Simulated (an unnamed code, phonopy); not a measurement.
## KBr: gap against volume, fitted and tested on a withheld row

System: KBr, 1 K and 1 Br in the cell, space group Fm-3m. From the study “KBr (Fm-3m): a volume series of phonon spectra”.

Method: DFT LDA, scalar-relativistic, plane waves, PAW (unnamed code). Settings shared by all rows: cutoff 420 eV.

Results; the value marked ? is withheld:

```
volume (Å³/atom)  gap (eV)
          31.363     4.413
          31.848     4.366
          32.333     4.321
          32.818     4.277
          33.303         ?
           33.95     4.181
```

Q: What gap should the row at volume = 33.303 Å³/atom hold? Fit a suitable law to the other rows.

**Law.** While the same band edges bound the gap, it moves smoothly with the deformation; a parabola in u = ln(V/32.818) holds the slope and its change. In symbols, E_g = c0 + c1 u + c2 u², with gap in eV.

**Fit.** Least squares on 5 rows gives c0 = 4.27713, c1 = -2.90399 and c2 = 2.03035.

```
volume (Å³/atom)          u  computed     fit  computed − fit
          31.363  -0.045348     4.413  4.4130          0.0000
          31.848  -0.030003     4.366  4.3661         -0.0001
          32.333  -0.014889     4.321  4.3208          0.0002
          32.818          0     4.277  4.2771         -0.0001
           33.95   0.033912     4.181  4.1810          0.0000
```

The slope at u = 0 is -2.9 eV per unit of ln V, the volume deformation potential of the gap.

**Prediction.** At volume = 33.303 Å³/atom, u = 0.01467, so the law predicts 4.2350 eV. The computed value is 4.235 eV, within one unit of its last digit of the prediction. The row lies between fitted rows, so this is an interpolation. The miss is of the size of the rounding of the printed values.

Measured cost of this study's runs, whether or not they are used above (unnamed code, LDA, KBr, 2 atoms, cutoff 420 eV), all on 4 threads of Intel Xeon Platinum 8375C at 2.90GHz (Ice Lake), shared host:

| run | k-mesh | q-mesh | runs | wall time |
| --- | --- | --- | --- | --- |
| SCF | 6×6×6 | – | 1 | 0.39 s |
| cell relaxation | 6×6×6 | – | 2 | 1 to 1.9 s each |
| cell relaxation | 8×8×8 | – | 1 | 1.7 s |
| DFPT phonons | 8×8×8 | 4×4×4 | 6 | 55 to 96 s each |
| SCF | 8×8×8 | – | 5 | 0.43 to 0.53 s each |

[Logs are printed without paths, hosts, clocks, repeated set-up lines and the standing remarks that a program may print on its own settings, such as how far it seeks lower states.]

[Hosts, paths, dates, database ids (printed as entryN), source tags and the programs' standing remarks are cut or masked in the printed files.]

[A step with changed settings may run another functional than the one named; its input shows which.]
